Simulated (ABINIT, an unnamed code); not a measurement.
# MgO (P6_3mc): G0W0 with ABINIT, start to end, part 2 of 3

How does a plane-wave GW calculation on MgO (P6_3mc) run from the first input to the gap?

ABINIT 10.8.3; PBEsol and many-body steps on it, plane waves. Known limits of the many-body steps: not at the basis limit; coarse k mesh.

So far. Step 2 (Ground state): The gap is direct, at Γ.

## (3) Bands along the symmetry lines

Level of this step: DFT, PBEsol, plane waves, norm-conserving pseudopotentials (ABINIT).

Levels along a band path, at the cheap level, show where the edges lie and whether the meshes to come will hold them.

run.abi reads:

```
acell 3*1.0 Angstrom
rprim 
  3.307786986490 0.000000000027 0.000000000000
  -1.653893493269 2.864627560595 0.000000000000
  0.000000000000 0.000000000000 4.982881670000
ntypat 2
znucl 12 8
natom 4
typat 1 1 2 2
xred 
  0.333333333333 0.666666666667 0.002159740000
  0.666666666667 0.333333333333 0.502159740000
  0.333333333333 0.666666666667 0.402440260000
  0.666666666667 0.333333333333 0.902440260000
pp_dirpath "pseudos"
pseudos "Mg.upf, O.upf"
ecut 38
iscf -2
irdden 1
kptopt 0
nkpt 75
kpt 
  0.00000000 0.00000000 0.00000000
  0.06250000 0.00000000 0.00000000
  0.12500000 0.00000000 0.00000000
  0.18750000 0.00000000 0.00000000
  0.25000000 0.00000000 0.00000000
  0.31250000 0.00000000 0.00000000
  0.37500000 0.00000000 0.00000000
  0.43750000 0.00000000 0.00000000
  0.50000000 0.00000000 0.00000000
  0.47916667 0.04166667 0.00000000
  0.45833333 0.08333333 0.00000000
  0.43750000 0.12500000 0.00000000
  0.41666666 0.16666666 0.00000000
  0.39583333 0.20833333 0.00000000
  0.37500000 0.25000000 0.00000000
  0.35416666 0.29166666 0.00000000
  0.33333333 0.33333333 0.00000000
  0.29166666 0.29166666 0.00000000
  0.25000000 0.25000000 0.00000000
  0.20833333 0.20833333 0.00000000
  0.16666666 0.16666666 0.00000000
  0.12500000 0.12500000 0.00000000
  0.08333333 0.08333333 0.00000000
  0.04166667 0.04166667 0.00000000
  0.00000000 0.00000000 0.00000000
  0.00000000 0.00000000 0.06250000
  0.00000000 0.00000000 0.12500000
  0.00000000 0.00000000 0.18750000
  0.00000000 0.00000000 0.25000000
  0.00000000 0.00000000 0.31250000
  0.00000000 0.00000000 0.37500000
  0.00000000 0.00000000 0.43750000
  0.00000000 0.00000000 0.50000000
  0.06250000 0.00000000 0.50000000
  0.12500000 0.00000000 0.50000000
  0.18750000 0.00000000 0.50000000
  0.25000000 0.00000000 0.50000000
  0.31250000 0.00000000 0.50000000
  0.37500000 0.00000000 0.50000000
  0.43750000 0.00000000 0.50000000
  0.50000000 0.00000000 0.50000000
  0.47916667 0.04166667 0.50000000
  0.45833333 0.08333333 0.50000000
  0.43750000 0.12500000 0.50000000
  0.41666666 0.16666666 0.50000000
  0.39583333 0.20833333 0.50000000
  0.37500000 0.25000000 0.50000000
  0.35416666 0.29166666 0.50000000
  0.33333333 0.33333333 0.50000000
  0.29166666 0.29166666 0.50000000
  0.25000000 0.25000000 0.50000000
  0.20833333 0.20833333 0.50000000
  0.16666666 0.16666666 0.50000000
  0.12500000 0.12500000 0.50000000
  0.08333333 0.08333333 0.50000000
  0.04166667 0.04166667 0.50000000
  0.00000000 0.00000000 0.50000000
  0.50000000 0.00000000 0.50000000
  0.50000000 0.00000000 0.43750000
  0.50000000 0.00000000 0.37500000
  0.50000000 0.00000000 0.31250000
  0.50000000 0.00000000 0.25000000
  0.50000000 0.00000000 0.18750000
  0.50000000 0.00000000 0.12500000
  0.50000000 0.00000000 0.06250000
  0.50000000 -0.00000000 0.00000000
  0.33333333 0.33333333 0.50000000
  0.33333333 0.33333333 0.43750000
  0.33333333 0.33333333 0.37500000
  0.33333333 0.33333333 0.31250000
  0.33333333 0.33333333 0.25000000
  0.33333333 0.33333333 0.18750000
  0.33333333 0.33333333 0.12500000
  0.33333333 0.33333333 0.06250000
  0.33333333 0.33333333 0.00000000
istwfk *1
nband 23
nbdbuf 2
tolwfr 1e-08
nstep 40
prtwf 0
prtvol 0
indata_prefix "in"
outdata_prefix "out"
tmpdata_prefix "tmp"
```

Command:

```console
$ OMP_NUM_THREADS=1 mpirun -n 4 abinit run.abi > log
```

Numbers of over 12 decimals in the logs are rounded to 6 here.

The log of the run:

```text
.Version 10.8.3 of ABINIT. v10.8.2 released Aug 2026.

 Symmetries : space group P6_3 m c (#186); Bravais hP (primitive hexag.)
[... echo of the input left out ...]
== DATASET  1 ==================================================================
-   mpi_nproc: 4, omp_nthreads: 1 (-1 if OMP is not activated)

--- !DatasetInfo
iteration_state: {dtset: 1, }
dimensions: {natom: 4, nkpt: 75, mband: 23, nsppol: 1, nspinor: 1, nspden: 1, mpw: 3594, }
cutoff_energies: {ecut:  38.0, pawecutdg:  -1.0, }
electrons: {nelect:   3.20000000E+01, charge:   0.00000000E+00, occopt:   1.00000000E+00, tsmear:   1.00000000E-02, }

 Real(R)+Recip(G) space primitive vectors, cartesian coordinates (Bohr,Bohr^-1):
 R(1)=  6.2508115  0.0000000  0.0000000  G(1)=  0.1599792  0.0923641  0.0000000
 R(2)= -3.1254057  5.4133615  0.0000000  G(2)=  0.0000000  0.1847281  0.0000000
 R(3)=  0.0000000  0.0000000  9.4162817  G(3)=  0.0000000  0.0000000  0.1061990
 Unit cell volume ucvol=  3.1862722E+02 bohr^3
 Angles (23,13,12)=  9.00000000E+01  9.00000000E+01  1.20000000E+02 degrees

 getcut: wavevector=  0.0000  0.0000  0.0000  ngfft=  36  36  54
         ecut(hartree)=     38.000   => boxcut(ratio)=   2.06660

--- Pseudopotential description ------------------------------------------------
- Mg Generated using ONCVPSP code by D. R. Hamann
- 12.00000  10.00000  180301                  znucl, zion, pspdat
12 -116133 1 -1 1510                          pspcod,pspxc,lmax,lloc,mmax
     nproj     2     2     0
  pspatm : epsatm=    9.18226799
         --- l  ekb(1:nproj) -->
             0    2.230603   -0.826587
             1   -6.503151   -2.501445
 pspatm: atomic psp has been read  and splines computed

- O Generated using ONCVPSP code by D. R. Hamann
-  8.00000   6.00000  180301                  znucl, zion, pspdat
12 -116133 2 -1 936                           pspcod,pspxc,lmax,lloc,mmax
     nproj     2     2     1
  pspatm : epsatm=    6.22910120
         --- l  ekb(1:nproj) -->
             0    6.050032    0.820363
[...]
2   -1.335834
 pspatm: atomic psp has been read  and splines computed

--------------------------------------------------------------------------------

================================================================================
 prteigrs : about to open file out_EIG
 Non-SCF case, kpt    1 (  0.00000  0.00000  0.00000), residuals and eigenvalues=
  6.92E-09  1.60E-09  3.43E-09  8.77E-09  5.67E-09  8.45E-09  2.09E-09  5.26E-09
  1.54E-09  5.93E-09  1.45E-09  3.11E-09  4.94E-09  5.00E-09  6.58E-09  5.94E-09
  2.13E-09  2.88E-09  5.84E-09  4.84E-09  3.97E-09  8.49E-06  3.26E-04
 -2.5454E+00 -2.5452E+00 -1.3339E+00 -1.3320E+00 -1.3317E+00 -1.3317E+00
 -1.3314E+00 -1.3314E+00 -5.1013E-01 -4.7903E-01 -3.8855E-02  5.4033E-02
  5.4033E-02  6.6665E-02  6.6665E-02  8.3006E-02  2.0666E-01  3.9239E-01
  4.5845E-01  5.9763E-01  5.9763E-01  6.6827E-01  6.8428E-01
[...]
4.5188E-01  4.5188E-01  5.6271E-01  5.6271E-01  5.6356E-01
 Non-SCF case, kpt   75 (  0.33333  0.33333  0.00000), residuals and eigenvalues=
[...]
-1.3323E+00 -1.3318E+00 -4.7848E-01 -4.7848E-01 -2.0141E-02  1.0549E-02
  1.0549E-02  3.5105E-02  3.7875E-02  3.7875E-02  3.8208E-01  3.8514E-01
  4.5217E-01  4.5217E-01  5.6203E-01  5.6346E-01  5.6346E-01

--- !ResultsGS
iteration_state: {dtset: 1, }
comment   : Summary of ground state results
lattice_vectors:
- [  6.2508115,   0.0000000,   0.0000000, ]
- [ -3.1254057,   5.4133615,   0.0000000, ]
- [  0.0000000,   0.0000000,   9.4162817, ]
lattice_lengths: [   6.25081,    6.25081,    9.41628, ]
lattice_angles: [ 90.000,  90.000, 120.000, ] # degrees, (23, 13, 12)
lattice_volume:   3.1862722E+02
convergence: {deltae:  0.000E+00, res2:  0.000E+00, residm:  9.914E-09, diffor:  0.000E+00, }
etotal    :  -1.51806572E+02
entropy   :   0.00000000E+00
fermie    :   8.30057598E-02
cartesian_stress_tensor: null
pressure_GPa: null
xred      :
- [  3.3333E-01,   6.6667E-01,   2.1597E-03, Mg]
- [  6.6667E-01,   3.3333E-01,   5.0216E-01, Mg]
- [  3.3333E-01,   6.6667E-01,   4.0244E-01,  O]
- [  6.6667E-01,   3.3333E-01,   9.0244E-01,  O]
cartesian_forces: null
force_length_stats: {min: null, max: null, mean: null, }

 Integrated electronic density in atomic spheres:
 ------------------------------------------------
 Atom  Sphere_radius  Integrated_density
[...]
================================================================================

 ----iterations are completed or convergence reached----

 Mean square residual over all n,k,spin=   40.294E-10; max=  99.135E-10
 reduced coordinates (array xred) for    4 atoms
[...]
0.333333333333      0.666666666667      0.402440260000
       0.666666666667      0.333333333333      0.902440260000

 cartesian coordinates (angstrom) at end:
    1     -1.6e-11     1.909752     0.010762
    2      1.653893     0.954876     2.502203
    3     -1.6e-11     1.909752     2.005312
    4      1.653893     0.954876     4.496753
 length scales=  1.889726125908  1.889726125908  1.889726125908 bohr
              =  1.000000000000  1.000000000000  1.000000000000 angstroms
 prteigrs : about to open file out_EIG
 Eigenvalues (hartree) for nkpt=  75  k points:
 kpt#   1, nband= 23, wtk=  1.00000, kpt=  0.0000  0.0000  0.0000 (reduced coord)
[...]
kpt#   2, nband= 23, wtk=  1.00000, kpt=  0.0625  0.0000  0.0000 (reduced coord)
[...]
kpt#   3, nband= 23, wtk=  1.00000, kpt=  0.1250  0.0000  0.0000 (reduced coord)
[...]
kpt#  74, nband= 23, wtk=  1.00000, kpt=  0.3333  0.3333  0.0625 (reduced coord)
[...]
0.38226    0.38545    0.45188    0.45188    0.56271    0.56271    0.56356
 kpt#  75, nband= 23, wtk=  1.00000, kpt=  0.3333  0.3333  0.0000 (reduced coord)
  -2.54526   -2.54526   -1.33286   -1.33286   -1.33235   -1.33230   -1.33230   -1.33178
  -0.47848   -0.47848   -0.02014    0.01055    0.01055    0.03511    0.03787    0.03787
   0.38208    0.38514    0.45217    0.45217    0.56203    0.56346    0.56346

== END DATASET(S) ==============================================================
================================================================================

 -outvars: echo values of variables after computation  --------
            nband          23
             nkpt          75
          spgroup         186
 [... the other variables as echoed above ...]

 Calculation completed.
```

This step gave:

- gap: 3.365 eV
- k of the valence top: 0, 0, 0
- k of the conduction bottom: 0, 0, 0
- least direct gap: 3.365 eV

The gap is 3.365 eV, as in the run before at this level.

The electronic bands at the labelled points (eV, zero at the top of the highest filled band):

| point | band 13 | band 14 | band 15 | band 16 | band 17 | band 18 | band 19 | band 20 |
| --- | --- | --- | --- | --- | --- | --- | --- | --- |
| Γ | -0.79 | -0.44 | -0.44 | 0.00 | 3.36 | 8.42 | 10.22 | 14.00 |
| halfway | -1.51 | -1.09 | -0.46 | -0.24 | 5.46 | 9.17 | 9.94 | 11.09 |
| M | -1.78 | -1.32 | -0.84 | -0.52 | 7.62 | 7.97 | 9.11 | 10.66 |
| halfway | -1.72 | -1.56 | -0.93 | -0.87 | 7.89 | 8.19 | 9.31 | 10.60 |
| K | -1.97 | -1.30 | -1.23 | -1.23 | 8.14 | 8.22 | 10.05 | 10.05 |
| halfway | -1.81 | -1.07 | -0.65 | -0.33 | 5.96 | 9.04 | 10.32 | 10.62 |
| Γ | -0.79 | -0.44 | -0.44 | 0.00 | 3.36 | 8.42 | 10.22 | 14.00 |
| halfway | -0.74 | -0.74 | -0.50 | -0.50 | 4.26 | 7.48 | 11.22 | 14.05 |
| A | -0.62 | -0.62 | -0.62 | -0.62 | 5.88 | 5.88 | 13.10 | 13.10 |
| halfway | -0.81 | -0.81 | -0.79 | -0.79 | 6.79 | 6.79 | 11.47 | 11.47 |
| L | -0.95 | -0.95 | -0.73 | -0.73 | 7.24 | 7.24 | 10.69 | 10.69 |
| halfway | -1.55 | -1.55 | -0.48 | -0.48 | 7.71 | 7.71 | 10.38 | 10.38 |
| H | -2.14 | -2.14 | -0.39 | -0.39 | 8.33 | 8.33 | 9.81 | 9.81 |
| halfway | -1.08 | -1.08 | -0.65 | -0.65 | 7.04 | 7.04 | 11.22 | 11.22 |
| A | -0.62 | -0.62 | -0.62 | -0.62 | 5.88 | 5.88 | 13.10 | 13.10 |
| jump to L | -0.95 | -0.95 | -0.73 | -0.73 | 7.24 | 7.24 | 10.69 | 10.69 |
| halfway | -1.36 | -1.22 | -0.65 | -0.59 | 7.34 | 7.52 | 10.05 | 10.73 |
| M | -1.78 | -1.32 | -0.84 | -0.52 | 7.62 | 7.97 | 9.11 | 10.66 |
| jump to H | -2.14 | -2.14 | -0.39 | -0.39 | 8.33 | 8.33 | 9.81 | 9.81 |
| halfway | -2.41 | -1.57 | -0.72 | -0.72 | 8.21 | 8.31 | 9.93 | 9.93 |
| K | -1.97 | -1.30 | -1.23 | -1.23 | 8.14 | 8.22 | 10.05 | 10.05 |

The electronic bands as a text plot (rows in eV, shown from -8.0 to 9.4 only):

```
    9.0 | +++++++++     +++++                               +
    8.3 |+    ++++++++++     +++              +++           +++++
    7.6 |      ++++    +        +        +++++   ++     +++++
    6.8 |     +         +        +   ++++          ++   +
    6.1 |    +           +        +++                +++
    5.4 |   +             +      +
    4.7 |  +
    3.9 | +                +++ ++
    3.2 |+                    +
    2.5 |
    1.8 |
    1.0 |
    0.3 |*                   **
   -0.4 |**********    ***************   **********************
   -1.1 |*************************   ********     ***   *****  **
   -1.9 |  ****************       ***        *****    **   **** *
   -2.6 |   *** *  ********      *   ***     *********   ********
   -3.3 |***   ****        ******       *****           *****
   -4.0 |
   -4.7 |
   -5.5 |
   -6.2 |
   -6.9 |
   -7.6 |
         Γ      M    K        Γ   A       L    H       A|L M|H  K
```

## (4) Empty states on the mesh, 3×3×2 mesh, 164 bands

The sums over transitions need many empty states on a uniform mesh; this step solves for them.

run.abi reads:

```
acell 3*1.0 Angstrom
rprim 
  3.307786986490 0.000000000027 0.000000000000
  -1.653893493269 2.864627560595 0.000000000000
  0.000000000000 0.000000000000 4.982881670000
ntypat 2
znucl 12 8
natom 4
typat 1 1 2 2
xred 
  0.333333333333 0.666666666667 0.002159740000
  0.666666666667 0.333333333333 0.502159740000
  0.333333333333 0.666666666667 0.402440260000
  0.666666666667 0.333333333333 0.902440260000
pp_dirpath "pseudos"
pseudos "Mg.upf, O.upf"
ecut 38
ngkpt 3 3 2
nshiftk 1
shiftk 0 0 0
kptopt 1
chksymbreak 0
irdden 1
istwfk *1
nband 164
prtvol 0
optdriver 6
gwr_task "HDIAGO"
paral_kgb 0
occopt 1
indata_prefix "in"
outdata_prefix "out"
tmpdata_prefix "tmp"
```

The log of the run:

```text
[banner, memory and clock lines left out]
.Version 10.8.3 of ABINIT. v10.8.2 released Aug 2026.

 Symmetries : space group P6_3 m c (#186); Bravais hP (primitive hexag.)
[... echo of the input left out ...]
== DATASET  1 ==================================================================
-   mpi_nproc: 4, omp_nthreads: 1 (-1 if OMP is not activated)

--- !DatasetInfo
iteration_state: {dtset: 1, }
dimensions: {natom: 4, nkpt: 6, mband: 164, nsppol: 1, nspinor: 1, nspden: 1, mpw: 3588, }
cutoff_energies: {ecut:  38.0, pawecutdg:  -1.0, }
electrons: {nelect:   3.20000000E+01, charge:   0.00000000E+00, occopt:   1.00000000E+00, tsmear:   1.00000000E-02, }

.Using double precision arithmetic; gwpc =  8

- Reading GS density from: in_DEN

--- Pseudopotential description ------------------------------------------------
- Mg Generated using ONCVPSP code by D. R. Hamann
- 12.00000  10.00000  180301                  znucl, zion, pspdat
12 -116133 1 -1 1510                          pspcod,pspxc,lmax,lloc,mmax
     nproj     2     2     0
  pspatm : epsatm=    9.18226799
         --- l  ekb(1:nproj) -->
             0    2.230603   -0.826587
             1   -6.503151   -2.501445
 pspatm: atomic psp has been read  and splines computed

- O Generated using ONCVPSP code by D. R. Hamann
-  8.00000   6.00000  180301                  znucl, zion, pspdat
12 -116133 2 -1 936                           pspcod,pspxc,lmax,lloc,mmax
     nproj     2     2     1
  pspatm : epsatm=    6.22910120
         --- l  ekb(1:nproj) -->
             0    6.050032    0.820363
             1   -4.739617   -1.153841
             2   -1.335834
 pspatm: atomic psp has been read  and splines computed

   9.86327628E+02                                ecore*ucvol(ha*bohr**3)

 Total charge density [el/Bohr^3]
)     Maximum=    3.3836E+00  at reduced coord.    0.7222    0.3889    0.5185
)     Minimum=    3.5249E-03  at reduced coord.    0.0000    0.0000    0.1667
   Integrated=    3.2000E+01

 === KS gaps after direct diagonalization ===
 Direct band gap semiconductor
 Fundamental gap:     3.365 (eV)
   VBM:     2.259 (eV) at k: [ 0.0000E+00,  0.0000E+00,  0.0000E+00]
   CBM:     5.624 (eV) at k: [ 0.0000E+00,  0.0000E+00,  0.0000E+00]
 Direct gap:         3.365 (eV) at k: [ 0.0000E+00,  0.0000E+00,  0.0000E+00]

== END DATASET(S) ==============================================================

 -outvars: echo values of variables after computation  --------
           etotal      0.0000000000E+00
            nband         164
             nkpt           6
          spgroup         186
 [... the other variables as echoed above ...]

 Calculation completed.
```

This step gave:

- gap: 3.365 eV
- k of the valence top: 0, 0, 0
- k of the conduction bottom: 0, 0, 0
- least direct gap: 3.365 eV
- k points computed: 6
- lowest point of the top converged band, above the valence top: 109.8746 eV

On this mesh the gap is 3.365 eV.

## (5) Screening, 3×3×2 mesh, 156 bands, screening to 217.7 eV

The RPA dielectric matrix is built and inverted for each q.

This step: RPA screening on PBEsol, plane waves, norm-conserving pseudopotentials.

Changes to run.abi since step 4:

```diff
@@ -22,10 +22,11 @@
 chksymbreak 0
-irdden 1
 istwfk *1
-nband 164
-prtvol 0
-optdriver 6
-gwr_task "HDIAGO"
-paral_kgb 0
 occopt 1
+irdwfk 1
+optdriver 3
+nband 156
+ecuteps 8
+inclvkb 2
+awtr 1
+symchi 1
 indata_prefix "in"
```

The log of the run:

```text
.Version 10.8.3 of ABINIT. v10.8.2 released Aug 2026.

 Symmetries : space group P6_3 m c (#186); Bravais hP (primitive hexag.)
[... echo of the input left out ...]
== DATASET  1 ==================================================================
-   mpi_nproc: 4, omp_nthreads: 1 (-1 if OMP is not activated)

--- !DatasetInfo
iteration_state: {dtset: 1, }
dimensions: {natom: 4, nkpt: 6, mband: 156, nsppol: 1, nspinor: 1, nspden: 1, mpw: 3588, }
cutoff_energies: {ecut:  38.0, pawecutdg:  -1.0, }
electrons: {nelect:   3.20000000E+01, charge:   0.00000000E+00, occopt:   1.00000000E+00, tsmear:   1.00000000E-02, }

 SCREENING: Calculation of the susceptibility and dielectric matrices

 Based on a program developped by R.W. Godby, V. Olevano, G. Onida, and L. Reining.
 Incorporated in ABINIT by V. Olevano, G.-M. Rignanese, and M. Torrent.
.Using double precision arithmetic ; gwpc =  8

[... cell and pseudopotentials left out ...]
--------------------------------------------------------------------------------

 ==== K-mesh for the wavefunctions ====
 Number of points in the irreducible wedge :     6
[... list of points left out ...]
 Together with 12 symmetry operations and time-reversal symmetry
 yields    18 points in the full Brillouin Zone.

 ==== Q-mesh for the screening function ====
 Number of points in the irreducible wedge :     6
[... list of points left out ...]
 Together with 12 symmetry operations and time-reversal symmetry
 yields    18 points in the full Brillouin Zone.

 setmesh: FFT mesh size selected  =    24x   24x   40
          total number of points  =        23040

 vcoul_init : cutoff-mode = AUXILIARY_FUNCTION
 q-points for optical limit:   1
     1)      0.000010    0.000020    0.000030

- screening: taking advantage of time-reversal symmetry
- Maximum band index for partially occupied states nbvw = 16
- Remaining bands to be divided among processors   nbcw = 140
- Number of bands treated by each node ~35

 Number of electrons calculated from density =   32.0000; Expected =   32.0000
 average of density, n =  0.100431
 r_s =    1.3346
 omega_plasma =   30.5696 [eV]

 calculating chi0 at frequencies [eV] :
  1    0.000000E+00    0.000000E+00
  2    0.000000E+00    3.056956E+01

--------------------------------------------------------------------------------
  q-point number  1        q = ( 0.000000, 0.000000, 0.000000) [r.l.u.]
--------------------------------------------------------------------------------
[... chi0 elements left out ...]
 For q-point:  0.000010 0.000020 0.000030
  dielectric constant =   3.1546
  dielectric constant without local fields =   3.4092

  Average fulfillment of the sum rule on Im[epsilon] for q-point    1 :     66.12  [%]
[... wings left out ...]
  q-point number  2        q = ( 0.333333, 0.000000, 0.000000) [r.l.u.]
--------------------------------------------------------------------------------
[... chi0 elements left out ...]
  Average fulfillment of the sum rule on Im[epsilon] for q-point    2 :     70.79  [%]

 [... 4 further q-points ...]
```

Numbers from this step:

```yaml
eps_infinity_with_local_fields_on_this_mesh_along_the_program_s_q_direction: 3.155
the_same_without_local_fields: 3.409
plasma_frequency: 30.57 eV
plane_waves_in_the_screening_matrix: 311
```

Local fields lower ε∞ by 7 %. On a Γ-centred mesh this coarse the value itself is usually too large, while a short band sum pulls it down.

(Continued in part 3 of 3.)

[Paths, hosts, dates, memory and timing lines, banners, echoed tables and standing remarks are left out of the program output.]

[Logs are printed without paths, hosts, clocks, repeated set-up lines and the standing remarks that a program may print on its own settings, such as how far it seeks lower states.]

[Runs of the session that timed out or met a known fault of the program may be left out.]

[Hosts, paths, dates, database ids (printed as entryN), source tags and the programs' standing remarks are cut or masked in the printed files.]

[G0W0 gaps are taken among the corrected bands and points alone; a level outside them can change the order at an edge.]

[Where the unnamed code stands beside ABINIT at settings called matched, ABINIT's density can come from a denser mesh and the files from another edition; pairs whose starting gaps differed by over 0.03 eV were left out, so agreement reads better than it is.]
